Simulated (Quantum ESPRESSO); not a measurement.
# Bands by layer and vacuum level of bilayer T-TiS2, part 7 of 7

Aim: the bands that angle-resolved photoemission would see on bilayer T-TiS2, and the vacuum level.

Quantum ESPRESSO 7.5; DFT, PBEsol, plane waves, ultrasoft GBRV pseudopotentials, scalar-relativistic.

So far. Step 2 (The crystal that the slab is cut from: self-consistent …): The run ends at a pressure of -3.58 GPa, with forces up to 0.29 eV/Å. Step 4 (Projected DOS and spectra): The DOS rests on a finite mesh, so a small value at the Fermi level is uncertain. At the Fermi level the DOS is 0.52 states/eV a cell, and on the broadened curves Ti 3d holds 47 % of the total there.

### 8. Bands by layer (continued)

States with weight above 0.08 nearest the zero at K of the zone, within the window kept, -5.5 to 3.1 eV (levels that the program groups as degenerate share a row):

| E (eV) | weight, total | weight, top | weight, middle |
| --- | --- | --- | --- |
| -3.98 | 1.00 | 0.34 | 0.33 |
| -2.94 | 1.00 | 0.36 | 0.28 |
| -2.58 | 2.00 | 0.70 | 0.60 |
| -2.41 | 1.00 | 0.23 | 0.54 |
| -2.23 | 2.00 | 0.67 | 0.65 |
| 1.04 | 1.00 | 0.43 | 0.14 |
| 1.06 | 1.00 | 0.43 | 0.13 |
| 1.51 | 2.00 | 0.85 | 0.31 |
| 1.72 | 2.00 | 0.86 | 0.28 |
| 3.13 | 2.00 | 0.81 | 0.39 |

States with weight above 0.08 nearest the zero at Γ of the zone, within the window kept, -5.5 to 3.1 eV (levels that the program groups as degenerate share a row):

| E (eV) | weight, total | weight, top | weight, middle |
| --- | --- | --- | --- |
| -2.94 | 2.00 | 0.69 | 0.61 |
| -2.90 | 2.00 | 0.72 | 0.56 |
| -1.93 | 1.00 | 0.35 | 0.30 |
| -0.49 | 1.00 | 0.33 | 0.34 |
| -0.14 | 2.00 | 0.54 | 0.91 |
| 0.02 | 2.00 | 0.55 | 0.90 |
| 0.40 | 2.00 | 0.88 | 0.25 |
| 0.42 | 2.00 | 0.87 | 0.27 |
| 1.06 | 1.00 | 0.37 | 0.25 |
| 1.47 | 1.00 | 0.28 | 0.45 |

States with weight above 0.08 nearest the zero at M of the zone, within the window kept, -5.5 to 3.1 eV (levels that the program groups as degenerate share a row):

| E (eV) | weight, total | weight, top | weight, middle |
| --- | --- | --- | --- |
| -2.31 | 1.00 | 0.40 | 0.20 |
| -1.65 | 1.00 | 0.33 | 0.34 |
| -1.45 | 1.00 | 0.31 | 0.38 |
| -1.37 | 1.00 | 0.28 | 0.43 |
| 0.01 | 1.00 | 0.40 | 0.20 |
| 0.16 | 1.00 | 0.31 | 0.37 |
| 1.47 | 1.00 | 0.48 | 0.04 |
| 1.47 | 1.00 | 0.48 | 0.04 |
| 1.84 | 1.00 | 0.46 | 0.09 |
| 1.86 | 1.00 | 0.45 | 0.10 |

### 9. Other settings: self-consistent run

Against step 6, at the same geometry, the cutoff and the density grid change.

This step: DFT, PBEsol, plane waves, ultrasoft GBRV pseudopotentials, scalar-relativistic; changed: ecutwfc = 24 (Quantum ESPRESSO 7.5).

Other settings are tried.

scf.in

```
&control
  calculation = 'scf'
  prefix = 'pes'
  outdir = './tmp'
  pseudo_dir = './pp'
  tprnfor = .true.
/
&system
  ibrav = 0
  nat = 6
  ntyp = 2
  ecutwfc = 24.0
  ecutrho = 120.0
  occupations = 'smearing'
  nbnd = 32
  smearing = 'fd'
  degauss = 0.00147
/
&electrons
  conv_thr = 3.6e-08
  mixing_beta = 0.3
  electron_maxstep = 120
  mixing_mode = 'local-TF'
/
ATOMIC_SPECIES
S 32.0600 s_pbesol_v1.4.uspp.F.UPF
Ti 47.8670 ti_pbesol_v1.4.uspp.F.UPF
CELL_PARAMETERS angstrom
 3.412000230 0.000000000 0.000000000
 -1.706000110 2.954877500 0.000000000
 0.000000000 0.000000000 23.542501320
ATOMIC_POSITIONS crystal
S 0.333333330 0.666666670 0.672571650
Ti 0.000000000 0.000000000 0.613340460
S 0.666666670 0.333333330 0.554269570
S 0.333333330 0.666666670 0.445730430
Ti 0.000000000 0.000000000 0.386659540
S 0.666666670 0.333333330 0.327428350
K_POINTS automatic
12 12 1 0 0 0
```

Launch:

```
> OMP_NUM_THREADS=1 mpirun -n 4 pw.x -nk 4 -in scf.in > scf.out
```

The log of the run:

```text
[banner, memory and clock lines left out]
Program PWSCF v.7.5 starts

          URL

     Message from routine setup:
     using ibrav=0 with symmetry is DISCOURAGED, use correct ibrav instead

     G-vector sticks info

     bravais-lattice index     =            0
     lattice parameter (alat)  =       6.4477  a.u.
     unit-cell volume          =    1601.7611 (a.u.)^3
     number of atoms/cell      =            6
     number of atomic types    =            2
     number of electrons       =        48.00
     number of Kohn-Sham states=           32
     kinetic-energy cutoff     =      24.0000  Ry
     charge density cutoff     =     120.0000  Ry
     scf convergence threshold =      3.6E-08
     mixing beta               =       0.3000
     number of iterations used =            8  local-TF  mixing
     Exchange-correlation= SLA  PW   PSX  PSC
                           (   1   4  10   8   0   0   0)

     celldm(1)=   6.447746  celldm(2)=   0.000000  celldm(3)=   0.000000
     celldm(4)=   0.000000  celldm(5)=   0.000000  celldm(6)=   0.000000

     crystal axes: (cart. coord. in units of alat)
               a(1) = (   1.000000   0.000000   0.000000 )
               a(2) = (  -0.500000   0.866025   0.000000 )
               a(3) = (   0.000000   0.000000   6.899912 )

     reciprocal axes: (cart. coord. in units 2 pi/alat)
               b(1) = (  1.000000  0.577351 -0.000000 )
               b(2) = (  0.000000  1.154701  0.000000 )
               b(3) = (  0.000000 -0.000000  0.144929 )

     PseudoPot. # 1 for S  read from file:
     ./pp/s_pbesol_v1.4.uspp.F.UPF
     Pseudo is Ultrasoft + core correction, Zval =  6.0
     Generated by new atomic code, or converted to UPF format
     Using radial grid of  907 points,  6 beta functions with:
                l(1) =   0
                l(2) =   0
                l(3) =   1
                l(4) =   1
                l(5) =   2
                l(6) =   2
     Q(r) pseudized with  8 coefficients,  rinner =    1.300   1.300   1.300
                                                       1.300   1.300

     PseudoPot. # 2 for Ti read from file:
     ./pp/ti_pbesol_v1.4.uspp.F.UPF
     Pseudo is Ultrasoft + core correction, Zval = 12.0
     Generated by new atomic code, or converted to UPF format
     Using radial grid of  851 points,  6 beta functions with:
                l(1) =   0
                l(2) =   0
                l(3) =   1
                l(4) =   1
                l(5) =   2
                l(6) =   2
     Q(r) pseudized with  6 coefficients,  rinner =    1.000   1.000   1.000
                                                       1.000   1.000

     atomic species   valence    mass     pseudopotential
     S                 6.00    32.06000     S ( 1.00)
     Ti               12.00    47.86700     Ti( 1.00)

     12 Sym. Ops., with inversion, found

   Cartesian axes

     site n.     atom                  positions (alat units)
         1        S      tau(   1) = (  -0.0000000   0.5773500   4.6406852  )
         2        Ti     tau(   2) = (   0.0000000   0.0000000   4.2319952  )
         3        S      tau(   3) = (   0.5000000   0.2886750   3.8244113  )
         4        S      tau(   4) = (  -0.0000000   0.5773500   3.0755007  )
         5        Ti     tau(   5) = (   0.0000000   0.0000000   2.6679168  )
         6        S      tau(   6) = (   0.5000000   0.2886750   2.2592268  )

     number of k points=    19  Fermi-Dirac smearing, width (Ry)=  0.0015
                       cart. coord. in units 2pi/alat
        k(    1) = (   0.0000000   0.0000000   0.0000000), wk =   0.0138889
        k(    2) = (   0.0000000   0.0962251   0.0000000), wk =   0.0833333
        k(    3) = (   0.0000000   0.1924502   0.0000000), wk =   0.0833333
        k(    4) = (   0.0000000   0.2886753   0.0000000), wk =   0.0833333
        k(    5) = (   0.0000000   0.3849004   0.0000000), wk =   0.0833333
        k(    6) = (   0.0000000   0.4811254   0.0000000), wk =   0.0833333
        k(    7) = (   0.0000000  -0.5773505   0.0000000), wk =   0.0416667
        k(    8) = (   0.0833333   0.1443376   0.0000000), wk =   0.0833333
        k(    9) = (   0.0833333   0.2405627   0.0000000), wk =   0.1666667
        k(   10) = (   0.0833333   0.3367878   0.0000000), wk =   0.1666667
        k(   11) = (   0.0833333   0.4330129   0.0000000), wk =   0.1666667
        k(   12) = (   0.0833333   0.5292380   0.0000000), wk =   0.1666667
        k(   13) = (   0.1666667   0.2886753   0.0000000), wk =   0.0833333
        k(   14) = (   0.1666667   0.3849004   0.0000000), wk =   0.1666667
        k(   15) = (   0.1666667   0.4811254   0.0000000), wk =   0.1666667
        k(   16) = (   0.1666667   0.5773505   0.0000000), wk =   0.0833333
        k(   17) = (   0.2500000   0.4330129   0.0000000), wk =   0.0833333
        k(   18) = (   0.2500000   0.5292380   0.0000000), wk =   0.1666667
        k(   19) = (   0.3333333   0.5773505   0.0000000), wk =   0.0277778

     Dense  grid:    35639 G-vectors     FFT dimensions: (  24,  24, 160)

     Smooth grid:    25333 G-vectors     FFT dimensions: (  24,  24, 144)

     Check: negative core charge=   -0.000078

     Initial potential from superposition of free atoms

     starting charge      45.9998, renormalised to      48.0000

     negative rho (up, down):  2.726E-02 0.000E+00
     Starting wfcs are   36 randomized atomic wfcs

     per-process dynamical memory:    56.1 Mb

     Self-consistent Calculation

     iteration #  1     ecut=    24.00 Ry     beta= 0.30
     Davidson diagonalization with overlap
     ethr =  1.00E-02,  avg # of iterations =  2.1

     Threshold (ethr) on eigenvalues was too large:
     Diagonalizing with lowered threshold

     Davidson diagonalization with overlap
     ethr =  7.02E-04,  avg # of iterations =  1.9

     negative rho (up, down):  2.432E-02 0.000E+00

     total energy              =    -334.97601645 Ry
     estimated scf accuracy    <       0.42129467 Ry

     iteration #  2     ecut=    24.00 Ry     beta= 0.30
     Davidson diagonalization with overlap
     ethr =  8.78E-04,  avg # of iterations =  1.0

     negative rho (up, down):  1.920E-02 0.000E+00

     total energy              =    -334.86954665 Ry
     estimated scf accuracy    <       0.27666225 Ry

     iteration #  3     ecut=    24.00 Ry     beta= 0.30
     Davidson diagonalization with overlap
     ethr =  5.76E-04,  avg # of iterations =  2.0

     negative rho (up, down):  1.778E-02 0.000E+00

     total energy              =    -334.89587164 Ry
     estimated scf accuracy    <       0.05708044 Ry

[...]
iteration #  7     ecut=    24.00 Ry     beta= 0.30
     Davidson diagonalization with overlap
     ethr =  1.12E-05,  avg # of iterations =  1.1

     negative rho (up, down):  2.051E-02 0.000E+00

     total energy              =    -334.89436991 Ry
     estimated scf accuracy    <       0.00329925 Ry

     iteration #  8     ecut=    24.00 Ry     beta= 0.30
     Davidson diagonalization with overlap
     ethr =  6.87E-06,  avg # of iterations =  3.1

     negative rho (up, down):  2.206E-02 0.000E+00

     total energy              =    -334.89444993 Ry
     estimated scf accuracy    <       0.00294441 Ry

     iteration #  9     ecut=    24.00 Ry     beta= 0.30
     Davidson diagonalization with overlap
     ethr =  6.13E-06,  avg # of iterations =  2.0

     negative rho (up, down):  2.295E-02 0.000E+00

     total energy              =    -334.89484656 Ry
     estimated scf accuracy    <       0.00089457 Ry

     iteration # 10     ecut=    24.00 Ry     beta= 0.30
     Davidson diagonalization with overlap
     ethr =  1.86E-06,  avg # of iterations =  2.1

     negative rho (up, down):  2.634E-02 0.000E+00

     total energy              =    -334.89481425 Ry
     estimated scf accuracy    <       0.00013979 Ry

     iteration # 11     ecut=    24.00 Ry     beta= 0.30
     Davidson diagonalization with overlap
     ethr =  2.91E-07,  avg # of iterations =  1.9

     negative rho (up, down):  2.648E-02 0.000E+00

     total energy              =    -334.89479349 Ry
     estimated scf accuracy    <       0.00009799 Ry

     iteration # 12     ecut=    24.00 Ry     beta= 0.30
     Davidson diagonalization with overlap
     ethr =  2.04E-07,  avg # of iterations =  3.5

     negative rho (up, down):  2.652E-02 0.000E+00

     total energy              =    -334.89480397 Ry
     estimated scf accuracy    <       0.00000905 Ry

     iteration # 13     ecut=    24.00 Ry     beta= 0.30
     Davidson diagonalization with overlap
     ethr =  1.89E-08,  avg # of iterations =  2.1

     negative rho (up, down):  2.652E-02 0.000E+00

     total energy              =    -334.89480560 Ry
     estimated scf accuracy    <       0.00000182 Ry

     iteration # 14     ecut=    24.00 Ry     beta= 0.30
     Davidson diagonalization with overlap
     ethr =  3.79E-09,  avg # of iterations =  2.2

     negative rho (up, down):  2.652E-02 0.000E+00

     total energy              =    -334.89480601 Ry
     estimated scf accuracy    <       0.00000030 Ry

     iteration # 15     ecut=    24.00 Ry     beta= 0.30
     Davidson diagonalization with overlap
     ethr =  6.21E-10,  avg # of iterations =  1.4

     negative rho (up, down):  2.654E-02 0.000E+00

     total energy              =    -334.89480605 Ry
     estimated scf accuracy    <       0.00000014 Ry

     iteration # 16     ecut=    24.00 Ry     beta= 0.30
     Davidson diagonalization with overlap
     ethr =  2.92E-10,  avg # of iterations =  2.7

     negative rho (up, down):  2.656E-02 0.000E+00

     total energy              =    -334.89480610 Ry
     estimated scf accuracy    <       0.00000011 Ry

     iteration # 17     ecut=    24.00 Ry     beta= 0.30
     Davidson diagonalization with overlap
     ethr =  2.28E-10,  avg # of iterations =  1.8

     negative rho (up, down):  2.657E-02 0.000E+00

     End of self-consistent calculation

          k = 0.0000 0.0000 0.0000 (  3069 PWs)   bands (ev):

   -56.7771 -56.7767 -33.1211 -33.1209 -33.0608 -33.0608 -33.0602 -33.0602
   -13.1707 -12.7916 -11.8319 -11.3710  -4.5562  -3.4765  -2.2154  -2.2154
    -2.1667  -2.1667  -1.2161   0.2225   0.5716   0.5716   0.7381   0.7381
     1.1324   1.1324   1.1469   1.1469   1.8111   2.2233   4.3060   4.3063

          k = 0.0000 0.0962 0.0000 (  3125 PWs)   bands (ev):

   -56.7770 -56.7767 -33.1196 -33.1195 -33.0724 -33.0721 -33.0642 -33.0633
   -13.0887 -12.7112 -11.7991 -11.3550  -4.4701  -3.4163  -2.5001  -2.3557
    -2.1956  -2.1359  -0.9044  -0.1659   0.0445   0.1740   0.3044   0.3403
     1.3022   1.3288   1.4981   1.5373   1.9365   2.3799   4.0299   4.2127

          k = 0.0000 0.1925 0.0000 (  3137 PWs)   bands (ev):

   -56.7748 -56.7748 -33.1149 -33.1148 -33.0975 -33.0969 -33.0696 -33.0695
   -12.8518 -12.4803 -11.7053 -11.3106  -4.2366  -3.2958  -2.9789  -2.6068
    -2.1375  -2.0506  -1.3082  -1.0774  -0.5023  -0.3295  -0.1430   0.2799
     1.2633   1.2851   1.9255   1.9750   2.1832   2.5712   3.7255   3.8770

          k = 0.0000 0.2887 0.0000 (  3165 PWs)   bands (ev):

   -56.7721 -56.7721 -33.1316 -33.1314 -33.1080 -33.1079 -33.0777 -33.0777
   -12.4949 -12.1386 -11.5687 -11.2539  -4.0135  -3.3967  -3.2124  -2.7939
    -2.3499  -2.0974  -2.0327  -1.9702  -0.6977  -0.5586  -0.4913   0.0145
     1.0809   1.1544   2.1373   2.2217   2.3566   2.6547   3.6275   4.0287

          k = 0.0000 0.3849 0.0000 (  3165 PWs)   bands (ev):

[...]
k = 0.0000 0.4811 0.0000 (  3184 PWs)   bands (ev):

[...]
k = 0.0000-0.5774 0.0000 (  3194 PWs)   bands (ev):

[...]
k = 0.0833 0.1443 0.0000 (  3147 PWs)   bands (ev):

[...]
k = 0.0833 0.2406 0.0000 (  3157 PWs)   bands (ev):

[...]
k = 0.0833 0.3368 0.0000 (  3182 PWs)   bands (ev):

[...]
k = 0.0833 0.4330 0.0000 (  3181 PWs)   bands (ev):

[...]
k = 0.0833 0.5292 0.0000 (  3190 PWs)   bands (ev):

[...]
k = 0.1667 0.2887 0.0000 (  3185 PWs)   bands (ev):

[...]
k = 0.1667 0.3849 0.0000 (  3205 PWs)   bands (ev):

[...]
k = 0.1667 0.4811 0.0000 (  3198 PWs)   bands (ev):

[...]
k = 0.1667 0.5774 0.0000 (  3205 PWs)   bands (ev):

[...]
k = 0.2500 0.4330 0.0000 (  3197 PWs)   bands (ev):

[...]
k = 0.2500 0.5292 0.0000 (  3217 PWs)   bands (ev):

   -56.7658 -56.7654 -33.1742 -33.1739 -33.1350 -33.1348 -33.0929 -33.0924
   -11.4003 -11.2427 -11.1507 -11.1451  -4.1001  -4.0871  -3.7394  -3.4690
    -3.0298  -2.8153  -2.2176  -2.0497  -1.9236  -1.5640  -1.4727  -1.3124
     1.6679   1.7486   2.1924   2.3124   2.3738   2.4461   3.6863   3.9606

          k = 0.3333 0.5774 0.0000 (  3219 PWs)   bands (ev):

   -56.7655 -56.7649 -33.1578 -33.1577 -33.1570 -33.1570 -33.0922 -33.0914
   -11.2757 -11.2757 -11.1133 -11.1133  -3.8725  -3.8725  -3.7127  -3.4761
    -3.4761  -3.2661  -2.2227  -1.8620  -1.8620  -1.6953  -1.5118  -1.5118
     1.7678   1.7865   2.2276   2.2276   2.4411   2.4411   3.8517   3.8520

     the Fermi energy is     0.7276 ev

!    total energy              =    -334.89480608 Ry
     estimated scf accuracy    <          9.8E-09 Ry
     smearing contrib. (-TS)   =      -0.00008839 Ry
     internal energy E=F+TS    =    -334.89471769 Ry

     The total energy is F=E-TS. E is the sum of the following terms:
     one-electron contribution =   -2105.95047915 Ry
     hartree contribution      =    1056.39056115 Ry
     xc contribution           =     -69.14115642 Ry
     ewald contribution        =     783.80635672 Ry

     convergence has been achieved in  17 iterations

     negative rho (up, down):  2.657E-02 0.000E+00

     Forces acting on atoms (cartesian axes, Ry/au):

     atom    1 type  1   force =     0.00000000   -0.00000000    0.00140960
     atom    2 type  2   force =     0.00000000    0.00000000    0.00464857
     atom    3 type  1   force =     0.00000000   -0.00000000    0.00189794
     atom    4 type  1   force =     0.00000000    0.00000000   -0.00189794
     atom    5 type  2   force =    -0.00000000   -0.00000000   -0.00464857
     atom    6 type  1   force =     0.00000000   -0.00000000   -0.00140960

     Total force =     0.007375     Total SCF correction =     0.000361

     XML data file, charge density, pseudopotentials, collected wavefunctions

                                        0.00s GPU  (     280 calls)
```

Elapsed: 18 s, on 4 MPI ranks of Intel Xeon Platinum 8488C (Sapphire Rapids), shared host.

Residual by cycle:

cycle, log10 residual and a bar from the least value:
```
        1        0.8 ##############################
        2        0.6 #############################
        4       -0.6 #########################
        5       -1.1 #######################
        7       -1.3 ######################
        8       -1.4 ######################
       10       -2.7 ################
       11       -2.9 ################
       13       -4.6 #########
       14       -5.4 ######
       16       -5.8 ####
       17       -6.9
```

The run finished with changed settings (ecutwfc = 24); it serves as a test.

### 10. Other settings: planar potential

pp.x writes the bare plus Hartree potential and average.x takes its planar mean, whose flat part in the vacuum is the vacuum level.

pp.in

```
&inputpp
  prefix = 'pes'
  outdir = './tmp'
  filplot = 'v.dat'
  plot_num = 11
/
```

average.in

```
1
v.dat
1.0
400
3
3.779
```

Launch:

```
> OMP_NUM_THREADS=1 pp.x -in pp.in > pp.out
> OMP_NUM_THREADS=1 average.x < average.in > average.out
```

The log of the run:

```text
[banner, memory and clock lines left out]
Program POST-PROC v.7.5 starts

          URL

     ./tmp/pes.save/

     IMPORTANT: XC functional enforced from input :
     Exchange-correlation= PBESOL
                           (   1   4  10   8   0   0   0)
     Any further DFT definition will be discarded
     Please, verify this is what you really want

     G-vector sticks info

     Check: negative core charge=   -0.000078

     negative rho (up, down):  2.657E-02 0.000E+00

     Calling punch_plot, plot_num =  11
     Writing data to file  v.dat
     Message from routine chdens:
     namelist plot not found or invalid, exiting
```

The job ended after 3.4 s (1 MPI rank).

The run finished with changed settings (ecutwfc = 24); it serves as a test.

### 11. Results

| Property | Result |
| --- | --- |
| work function | 5.83 eV |

**Reading.** The Fermi level of bilayer T-TiS2 lies 5.83 eV below the vacuum. The run has no spin polarisation and ends without a clear gap; magnetic or distorted states weren't searched for. The k-mesh is coarse for a metal, so the DOS at the Fermi level and fine peaks carry mesh artefacts. The in-plane lattice is the parent's, not this functional's own. Small or evenly spaced maxima in the DOS and spectra can be ripples of the k-mesh.

[Logs are printed without paths, hosts, clocks, repeated set-up lines and the standing remarks that a program may print on its own settings, such as how far it seeks lower states.]

[Hosts, paths, dates, database ids (printed as entryN), source tags and the programs' standing remarks are cut or masked in the printed files.]

[Maps of the electrostatic potential energy from the unnamed code leave out the sawtooth potential of an applied field or a dipole correction, so their vacuum need not be flat; work functions include it.]
